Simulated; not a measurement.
# HfO2 (P2_1/c): V_O, q = +1

One charge state (+1) of a vacancy in HfO2 (P2_1/c), run in a cell of 192 host atoms with 1 O taken out.

Program: an electronic-structure code. Level of theory: plane-wave PAW DFT, PBEsol; relaxation and single points of a defect supercell at fixed charge in a uniform background. Results are calculated unless marked as measured.

## (1) The starting structure

The cell holds 191 atoms: 64 Hf and 127 O. Its edges and angles: a = 14.777 Å, b = 13.384 Å, c = 14.530 Å, α = 63.8°, β = 65.4°, γ = 61.9°. It derives from HfO2 (space group P2_1/c). Nearest the centre at fractional (0.517, 0.563, 0.402): Hf149 at 2.04 Å, Hf80 at 2.05 Å, Hf99 at 2.13 Å, O105 at 2.53 Å, O48 at 2.57 Å, O22 at 2.79 Å, O164 at 2.79 Å, O184 at 2.81 Å. The cell carries charge +1.

The host's dielectric constants go in as inputs: principal values (4.69, 5.07, 5.10) for the electrons alone, principal values (14.94, 18.84, 20.97) with the ions, computed on the host (DFPT, PBEsol).

The cell's shortest repeat is 13.4 Å.

The run is spin-polarised, with the moment locked to 1 μB.

## (2) Relaxing the atoms, PBEsol

Each atom starts 0.04 Å or so off its site in a random direction. Forces are taken at the zone centre alone. The cell holds 1 electron fewer than the neutral one, with a uniform background that keeps it neutral on the whole. The electron count is odd, so at least one spin is unpaired; this run locks the moment at 1 μB.

Contents of qp1_M1.relax/input.yaml:

```yaml
crystal:
  lattice:
    - [-0.8781789, 5.17752983, 5.19733742]
    - [4.21788399, 0.0, 5.19568746]
    - [5.0960629, 5.17752983, -0.00164996]
  atoms:
    - { symbol: Hf, position: [0.444027, 0.26416, 0.012995] }
    - { symbol: Hf, position: [0.944027, 0.76416, 0.512995] }
    - { symbol: Hf, position: [0.012995, 0.778818, 0.944027] }
    - { symbol: Hf, position: [0.512995, 0.278818, 0.444027] }
    - { symbol: Hf, position: [0.055973, 0.23584, 0.487005] }
    - { symbol: Hf, position: [0.555973, 0.73584, 0.987005] }
    - { symbol: Hf, position: [0.487005, 0.721182, 0.555973] }
    - { symbol: Hf, position: [0.987005, 0.221182, 0.055973] }
    - { symbol: O, position: [0.137343, 0.842678, 0.604453] }
    - { symbol: O, position: [0.637343, 0.342678, 0.104453] }
    - { symbol: O, position: [0.104453, 0.415525, 0.137343] }
    - { symbol: O, position: [0.604453, 0.915525, 0.637343] }
    - { symbol: O, position: [0.362657, 0.657322, 0.895547] }
    - { symbol: O, position: [0.862657, 0.157322, 0.395547] }
    - { symbol: O, position: [0.395547, 0.084475, 0.362657] }
    - { symbol: O, position: [0.895547, 0.584475, 0.862657] }
    - { symbol: O, position: [0.303477, 0.037306, 0.033989] }
    - { symbol: O, position: [0.803477, 0.537306, 0.533989] }
    - { symbol: O, position: [0.033989, 0.125228, 0.803477] }
    - { symbol: O, position: [0.533989, 0.625228, 0.303477] }
    - { symbol: O, position: [0.196523, 0.462694, 0.466011] }
    - { symbol: O, position: [0.696523, 0.962694, 0.966011] }
    - { symbol: O, position: [0.466011, 0.374772, 0.696523] }
    - { symbol: O, position: [0.966011, 0.874772, 0.196523] }
  supercell: [2, 2, 2]
  defects: [{ vacancy: 162 }]
total_charge: 1
basis:
  ecutwfc: 420
  xc_grid: 2
hamiltonian:
  xc: pbesol
  pseudopotentials: { kind: paw, paw: { folder: soft_1 }, xc_functional: pbe }
kpoints:
  mp_grid: { grid: [1, 1, 1] }
magnetization:
  spin_polarized: true
  initial_magnetization: 1
  spin_locking: { lock_magnetization: hard }
scf:
  occupations: { method: fixed }
  max_iter: 80
output:
  forces: true
  charged_corrections:
    epsilon: [[5.04, 0.0, 0.14], [0.0, 5.07, 0.0], [0.14, 0.0, 4.75]]
    static_epsilon: [[20.65, 0.0, 1.35], [0.0, 18.84, 0.0], [1.35, 0.0, 15.26]]
    defect_position: [0.516995, 0.562614, 0.401739]
relax:
  f_tol: 0.02
  max_steps: 60
  random_displacement: { amplitude: 0.04, seed: 4714 }
checkpoint:
  write: "../qp1_M1.relax.run"
  compress: false
  write_wavefunctions: true
  write_every: 100000
```

Run with:

```
> dft run input.yaml --threads 32 --pin off --max-ram 84787MiB --backend cuda --events-out ev --progress --plain --runs-dir out --max-vram 78GiB
```

Numbers of over 12 decimals in the logs are rounded to 6 here.

Log:

```text
[... repeated set-up lines and file paths are left out, and long positions are rounded to six places ...]
Engine: dft, aarch64-unknown-linux-gnu
Pseudopotentials: kind: paw
Pseudopotential: Hf, paw, valence charge 26, recommended cutoff 420 eV (normal), soft_1/Hf.paw
Pseudopotential: O, paw, valence charge 6, recommended cutoff 420 eV (normal), soft_1/O.paw
Functional definition: PBEsol
  exchange = pbesol_x
  correlation = pbesol_c
[...]
Crystal: 191 atoms, lattice volume = 2193.989 Å³
Basis set: ecut = 420 eV, 42955 PW (Γ), exchange–correlation on 200×180×200 points (8 copies of the dense FFT grid, shifted against one another)
Bands: 1456, of which v1, the nominal top of the filled ones, is band 1213 counted from 1 (1212 counted from 0)
Symmetry: 1 space group operations
k-points: 1
Non-local potential: Hf, projectors of the file, l = 0: 3, l = 1: 2, l = 2: 2, l = 3: 3
Non-local potential: O, projectors of the file, l = 0: 2, l = 1: 2, l = 2: 1
PAW form: soft (Blöchl's): semilocal exchange-correlation on the pseudo side does not see the compensation charge
PAW frozen core: Hf, regenerated for the run's functional, and the local potential with it (the file was generated under x = pbe(κ = 0.804, μ = 0.219515), c = pbe(β = 0.066725))
PAW frozen core: O, regenerated for the run's functional, and the local potential with it (the file was generated under x = pbe(κ = 0.804, μ = 0.219515), c = pbe(β = 0.066725))
PAW one-centre angular grid: Hf, 590 points (default); XC on 64 Gauss nodes
PAW one-centre angular grid: O, 110 points (default); XC on 64 Gauss nodes
Initial density: superposition of atomic densities (chi_scale 0.1, normalization cell, long waves kept (reshape's long-wave potential 0.33 eV rms))
Starting moments: Σ|m| = 1 μB on 191 of 191 sites
Initial wavefunctions: pseudopotential atomic-orbital guess
[...]
Functional: x = pbesol(κ = 0.804, μ = 0.123457), c = pbesol(β = 0.046)
SCF iter   1: F=—  HF=-1069968.275535 eV  |Δ(HF+E_count)|=         —  Δρ=4.79e-2 (↑4.77e-2 ↓4.79e-2)  dr2=1.69e2  dr2_m=6.48e-2  M=1.000 μB ∫|m|=1.097 μB  Hψ=7794
preconditioner: auto → Resta (q_TF=auto, 2.774 Å⁻¹)  ε∞=5.0  [insulator: Δε(μ)=0.375 eV  Ē_g=19.106 eV  n_scr=798 (ndim 8)  ℏωp=38.0 eV  f_vac=0.008  ε∞_Penn≈5.0]
spin=Collinear: Resta preconditioning applied to the charge; magnetization (m = ρ↑ − ρ↓) channel mixes plain (no charge-response kernel on spin).
SCF iter   2: F=—  HF=-1069937.259749 eV  |Δ(HF+E_count)|=    3.10e1  Δρ=2.96e-2 (↑2.93e-2 ↓2.96e-2)  dr2=6.68e1  dr2_m=4.23e-2  M=1.000 μB ∫|m|=1.088 μB  Hψ=5670
[...]
SCF iter  11: F=-1069916.004219 eV  HF=-1069916.004218 eV  |Δ(HF+E_count)|=   7.61e-6  Δρ=7.21e-6 (↑6.96e-6 ↓7.21e-6)  dr2=4.07e-6  dr2_m=5.41e-9  M=1.000 μB ∫|m|=1.039 μB  Hψ=10251
SCF 1 converged in 11 iterations: F = -1069916.004219 eV  dr2 = 4.07e-6
  greatest PAW one-centre occupation: 0.999 electrons in one spin orbital (limit 2), on the Hf atom at site 25 (counted from 0), in its partial waves of l = 3
relax step   1: F+E_penalty+E_count = -1069916.00421910 eV  Δ(F+E_penalty+E_count) = +0.000e0 eV  max|allowed force component| = 2.033e0 eV/Å  Δτ_max = 0.0000 Å  (11 SCF iters, dr2 threshold 1.00e-5 eV, accepted)
[... the SCF cycles and remarks between the steps are left out from here to the last step ...]
relax step   2: F+E_penalty+E_count = -1069918.44339912 eV  Δ(F+E_penalty+E_count) = -2.439e0 eV  max|allowed force component| = 1.458e0 eV/Å  Δτ_max = 0.1544 Å  (7 SCF iters, dr2 threshold 1.00e-4 eV, accepted)
relax step   3: F+E_penalty+E_count = -1069919.44075628 eV  Δ(F+E_penalty+E_count) = -9.974e-1 eV  max|allowed force component| = 7.871e-2 eV/Å  Δτ_max = 0.0919 Å  (6 SCF iters, dr2 threshold 1.00e-4 eV, accepted)
relax step   4: F+E_penalty+E_count = -1069919.45058334 eV  Δ(F+E_penalty+E_count) = -9.827e-3 eV  max|allowed force component| = 2.559e-2 eV/Å  Δτ_max = 0.0230 Å  (8 SCF iters, accepted)
[...]
SCF iter   1: F=—  HF=-1069919.437323 eV  |Δ(HF+E_count)|=         —  Δρ=1.39e-4 (↑1.38e-4 ↓1.39e-4)  dr2=9.17e-4  dr2_m=9.19e-7  M=1.000 μB ∫|m|=1.037 μB  Hψ=6480
[...]
SCF iter   2: F=—  HF=-1069919.437012 eV  |Δ(HF+E_count)|=   3.11e-4  Δρ=9.63e-5 (↑9.55e-5 ↓9.63e-5)  dr2=4.12e-4  dr2_m=4.87e-7  M=1.000 μB ∫|m|=1.037 μB  Hψ=3236
SCF iter   3: F=—  HF=-1069919.436976 eV  |Δ(HF+E_count)|=   3.69e-5  Δρ=2.12e-5 (↑2.11e-5 ↓2.12e-5)  dr2=1.81e-5  dr2_m=1.91e-8  M=1.000 μB ∫|m|=1.037 μB  Hψ=4862
SCF iter   4: F=—  HF=-1069919.450983 eV  |Δ(HF+E_count)|=   1.40e-2  Δρ=8.30e-6 (↑8.30e-6 ↓8.28e-6)  dr2=4.16e-6  dr2_m=1.57e-9  M=1.000 μB ∫|m|=1.037 μB  Hψ=4865
SCF iter   5: F=—  HF=-1069919.450982 eV  |Δ(HF+E_count)|=   4.98e-7  Δρ=2.07e-6 (↑2.06e-6 ↓2.07e-6)  dr2=2.91e-7  dr2_m=1.24e-10  M=1.000 μB ∫|m|=1.037 μB  Hψ=4865
SCF iter   6: F=—  HF=-1069919.450982 eV  |Δ(HF+E_count)|=   8.15e-9  Δρ=1.26e-6 (↑1.24e-6 ↓1.26e-6)  dr2=1.12e-7  dr2_m=3.38e-11  M=1.000 μB ∫|m|=1.037 μB  Hψ=10930
SCF iter   7: F=-1069919.450982 eV  HF=-1069919.450982 eV  |Δ(HF+E_count)|=   1.16e-9  Δρ=4.36e-7 (↑4.34e-7 ↓4.36e-7)  dr2=1.66e-8  dr2_m=1.36e-11  M=1.000 μB ∫|m|=1.037 μB  Hψ=8550
SCF 5 converged in 7 iterations: F = -1069919.450982 eV  dr2 = 1.66e-8
relax step   5: F+E_penalty+E_count = -1069919.45098245 eV  Δ(F+E_penalty+E_count) = -3.991e-4 eV  max|allowed force component| = 1.629e-2 eV/Å  Δτ_max = 0.0066 Å  (7 SCF iters, accepted)
[...]
NSCF: frozen V_eff on 1 k-points
the band table was solved once a step of the walk had ended and its energy, with any forces and stress, was formed, with the checks that follow a solve (11286 applications of the Hamiltonian). They found nothing against the state; [...]
SCF converged after 7 iterations
Stability checked in part: among states of this total moment the steps that led to this state did not find it unstable. No probe was made; neither looks for a lower state of another moment (fixed_total_moment; see scf.lower_state_search)
Magnetization: 1.0000 μB (1213.0000 up, 1212.0000 down)
Absolute magnetization: 1.0385 μB (∫|ρ↑−ρ↓|, with the PAW one-centre terms)
Spin contamination: 0.0018 ħ² per cell (⟨S²⟩ above its minimum at these occupations)
Per-site moments (μB) at R_I (Å): [(3.307106411026431e-6, 0.841914), (0.0018303, 0.841416), (4.100532058506661e-5, 0.843292), [... 6 left out ...]
Free energy (F): -1069919.450982 eV
Harris-Foulkes:  -1069919.450982 eV  (|F-HF|=6.98e-10)
Internal energy: -1069919.450982 eV  (E = F + TS)
E sigma→0 (E₀):  -1069919.450982 eV
Fermi energy:    15.358019 (↑ 15.358019, ↓ 12.949850) eV
--- Per-component energies (eV) ---
  E_band       = -2653.472598
  E_kinetic    = 47344.284317
  E_local      = -472552.932310  (includes V_loc(G=0)·N_el)
  E_nonlocal   = 11233.079079
  E_hartree    = 224444.829514
  E_xc         = -25892.215825
  E_vxc        = -27796.393646  (∫ρ·V_xc dr)
  E_paw        = -505008.283561  (= ΣΔE_a)
  E_vpaw       = -9771.271091  (= ΣTr[D̂ρ^β])
  E_aug_tail   = 0.103703  (compensation charges beyond the density's cutoff)
  E_ewald      = -349572.865059
  E_core_change = 84.549160  (= ΣΔE_core)
  E_smearing   = -0.000000  (= −TS)
  E_closure    = 0.000000  (closes the sum)
  E_deformation_potential = 22.360275  (in the stress; not in F)
  Σ components = -1069919.450982   (vs F -1069919.450982, Δ=0.00e0)
--- Forces (eV/Å), atoms counted from 1 ---
  atom   1  Hf     0.00083050    -0.00640034    -0.00086873
  atom   2  Hf    -0.00237328    -0.00156553    -0.00197564
  [... 4 atoms left out ...]
  [... 185 more lines of this table ...]
  max |Σ_I F_I| component: 1.71e-5 eV/Å
--- Charged-cell corrections in eV (Makov–Payne, q = +1.000 e, ε = [[20.650, 0.000, 1.350], [0.000, 18.840, 0.000], [1.350, 0.000, 15.260]]) ---
  F (periodic)     = -1069919.450982  (uncorrected; the corrections below are reported, never added to it)
  E_corr1          = +0.088121  (monopole, q²α_M/2ε̄L, of the cell on which ε is isotropic)
  F Makov-Payne    = -1069919.362861  (F + E_corr1; no measured alignment; for a localised charge, not one spread in a band: unchecked)
  no potential alignment in this run, which stands beside a crystal: run the host's input off dft write-host-input, and read the two finished runs by dft place-levels (neither reads a slab, a wire or a sheet, whose cell leaves a vacuum)
--- Band table (eV) ---
  k-point 0 ↑: bands = ["-47.5373", "-47.4585", "-47.4010", "-47.3841", "-47.3527", "-47.3483", "-47.3305", "-47.3238", "-47.3194", [... rest cut ...]
  k-point 0 ↓: bands = ["-47.5020", "-47.4068", "-47.3991", "-47.3813", "-47.3475", "-47.3310", "-47.3228", "-47.3184", "-47.3178", [... rest cut ...]
--- Relaxed structure (5 steps of the walk, 5 accepted, 0 SCFs on fresh bases) ---
  F+E_penalty+E_count = -1069919.45098245 eV   max|allowed force component| = 1.629e-2 eV/Å
  atoms:
    - { symbol: Hf, position: [0.222244, 0.131828, 0.006654] }
    - { symbol: Hf, position: [0.471225, 0.382576, 0.257006] }
    [... 4 atoms left out ...]
  [... 185 more lines of this table ...]
```

It took 14 s on 1 × NVIDIA GB200 with 32 threads of Arm Neoverse V2, shared host; peak memory 5.3 GiB; 51 s of CPU time.

Step by step:

```tsv
step	energy less that of the first step (eV)	largest force component (eV/Å)
1	0.0000	2.0334
2	-2.4392	1.4575
3	-3.4365	0.0787
4	-3.4464	0.0256
5	-3.4468	0.0163
```

The atoms that moved most (Å, from the sites as typed, ahead of the random displacement, the mean shift of all atoms taken out):

```tsv
atom	dx	dy	dz	length
O105	0.161	0.002	0.048	0.168
O164	0.044	0.082	-0.099	0.136
O184	-0.037	-0.097	0.027	0.107
O66	0.017	0.075	-0.064	0.100
Hf80	0.091	0.039	0.012	0.099
Hf149	-0.054	-0.073	0.033	0.096
Hf99	-0.016	0.047	-0.063	0.080
O48	-0.017	-0.025	0.063	0.069
```

The largest force component ends at 0.0163 eV/Å, within the tolerance of 0.02 eV/Å. The energy fell by 3.45 eV, counted from the randomly displaced start.

Neighbours of the ideal centre at the end:

```tsv
atom	distance (Å)
Hf149	2.134
Hf80	2.149
Hf99	2.210
O105	2.363
O48	2.505
O164	2.660
O66	2.724
O184	2.728
O22	2.739
```

## (3) Single point on the relaxed structure

Contents of qp1_M1.gamma/input.yaml:

```yaml
crystal:
  checkpoint: "../qp1_M1.relax.run"
  host: checkpoint
total_charge: 1
basis:
  ecutwfc: 420
  xc_grid: 2
hamiltonian:
  xc: pbesol
  pseudopotentials: { kind: paw, paw: { folder: soft_1 }, xc_functional: pbe }
kpoints:
  mp_grid: { grid: [1, 1, 1] }
magnetization:
  spin_polarized: true
  initial_magnetization: 1
  spin_locking: { lock_magnetization: hard }
scf:
  occupations: { method: fixed }
  max_iter: 80
output:
  forces: true
  charged_corrections:
    epsilon: [[5.04, 0.0, 0.14], [0.0, 5.07, 0.0], [0.14, 0.0, 4.75]]
    static_epsilon: [[20.65, 0.0, 1.35], [0.0, 18.84, 0.0], [1.35, 0.0, 15.26]]
    defect_position: [0.516995, 0.562614, 0.401739]
  eigenvalues: true
checkpoint:
  read: "../qp1_M1.relax.run"
  write: "../qp1_M1.gamma.run"
  compress: false
  write_wavefunctions: false
  write_every: 100000
```

Log:

```text
[...]
crystal.checkpoint: the structure is that of <dir>, a `relax` run, at its step 5: its result, under pbesol at a charge of 1 e; 191 atoms read, 0 with a starting moment; crystal.structure_sha256 for this input is
[...]
device memory: the entry about to start is reckoned to put 15.5 GiB on a device that reports 169.2 GiB free (of which the cap on the GPU budget leaves the run 78.0 GiB)
GPU FFT provider: cuFFT
GPU libraries: cuBLAS 13.8.1, cuFFT 12.4.0, cuSOLVER 12.3.2
GPU matrix products: emulated (plane waves: as basis.precision tells), large ones in fixed point in workspaces of 1.00 GiB
Crystal: 191 atoms, lattice volume = 2193.989 Å³
Basis set: ecut = 420 eV, 42955 PW (Γ), exchange–correlation on 200×180×200 points (8 copies of the dense FFT grid, shifted against one another)
Bands: 1456, of which v1, the nominal top of the filled ones, is band 1213 counted from 1 (1212 counted from 0)
Symmetry: 1 space group operations
[...]
k-points: 1
[...]
Stability of the state it starts from, as read at its close in the collinear treatment: not read negative (Ritz values of 1 − χ₀K, real part plus size of imaginary part, from 1.0 to 1.4, by its mixing steps under no symmetry); [...]
Starting moments: Σ|m| = 1 μB on 191 of 191 sites; this step starts from the density that it was given
[...]
GPU buffer pool allocated for 900000 grid points (all kernels)
GPU transforms: local potential and band sums: pruned to the plane-wave sphere, on 100×90×100
[...]
SCF iter   1: F=—  HF=-1069919.450982 eV  |Δ(HF+E_count)|=         —  Δρ=4.37e-7 (↑4.34e-7 ↓4.37e-7)  dr2=1.67e-8  dr2_m=1.36e-11  M=1.000 μB ∫|m|=1.037 μB  Hψ=7173
[...]
SCF iter   2: F=-1069919.450982 eV  HF=-1069919.450982 eV  |Δ(HF+E_count)|=  2.33e-10  Δρ=2.93e-7 (↑2.90e-7 ↓2.93e-7)  dr2=8.93e-9  dr2_m=7.41e-12  M=1.000 μB ∫|m|=1.037 μB  Hψ=5413
SCF 1 converged in 2 iterations: F = -1069919.450982 eV  dr2 = 8.93e-9
[...]
SCF converged after 2 iterations
[...]
Magnetization: 1.0000 μB (1213.0000 up, 1212.0000 down)
Absolute magnetization: 1.0385 μB (∫|ρ↑−ρ↓|, with the PAW one-centre terms)
[...]
Per-site moments (μB) at R_I (Å): [(3.3080547289739564e-6, 0.841914), (0.0018303, 0.841416), (4.101130048878765e-5, 0.843292), [... 6 left out ...]
Free energy (F): -1069919.450982 eV
[...]
Internal energy: -1069919.450982 eV  (E = F + TS)
E sigma→0 (E₀):  -1069919.450982 eV
Fermi energy:    15.358020 (↑ 15.358020, ↓ 12.949850) eV
[...]
--- Forces (eV/Å), atoms counted from 1 ---
  atom   1  Hf     0.00083650    -0.00640032    -0.00087128
  atom   2  Hf    -0.00237827    -0.00157127    -0.00197645
  [... 4 atoms left out ...]
  [... 185 more lines of this table ...]
  max |Σ_I F_I| component: 1.50e-5 eV/Å
[...]
F Makov-Payne    = n/a  (the rows are of the electrons' constant alone; dft place-levels tells what screens the charge)
[...]
--- Band table (eV) ---
[...]
```

Wall time 3.3 s (1 × NVIDIA GB200 with 32 threads); peak memory 2.8 GiB; 9.5 s of CPU time.

The largest moments in the atoms' spheres: Hf80 0.05, Hf99 0.04, Hf149 0.03, O105 0.02, O164 0.01, O155 0.01 μB.

[end of part 1 of 2]

[Logs are printed without paths, hosts, clocks, repeated set-up lines and the standing remarks that a program may print on its own settings, such as how far it seeks lower states.]

[Hosts, paths, dates, database ids (printed as entryN), source tags and the programs' standing remarks are cut or masked in the printed files.]

[A defect's name tells the site on which it was built; relaxed atoms can leave that site.]

[For some hosts the program warned that the k-mesh of the response run may be too coarse for force constants and the static dielectric constant; such warnings are not shown here.]
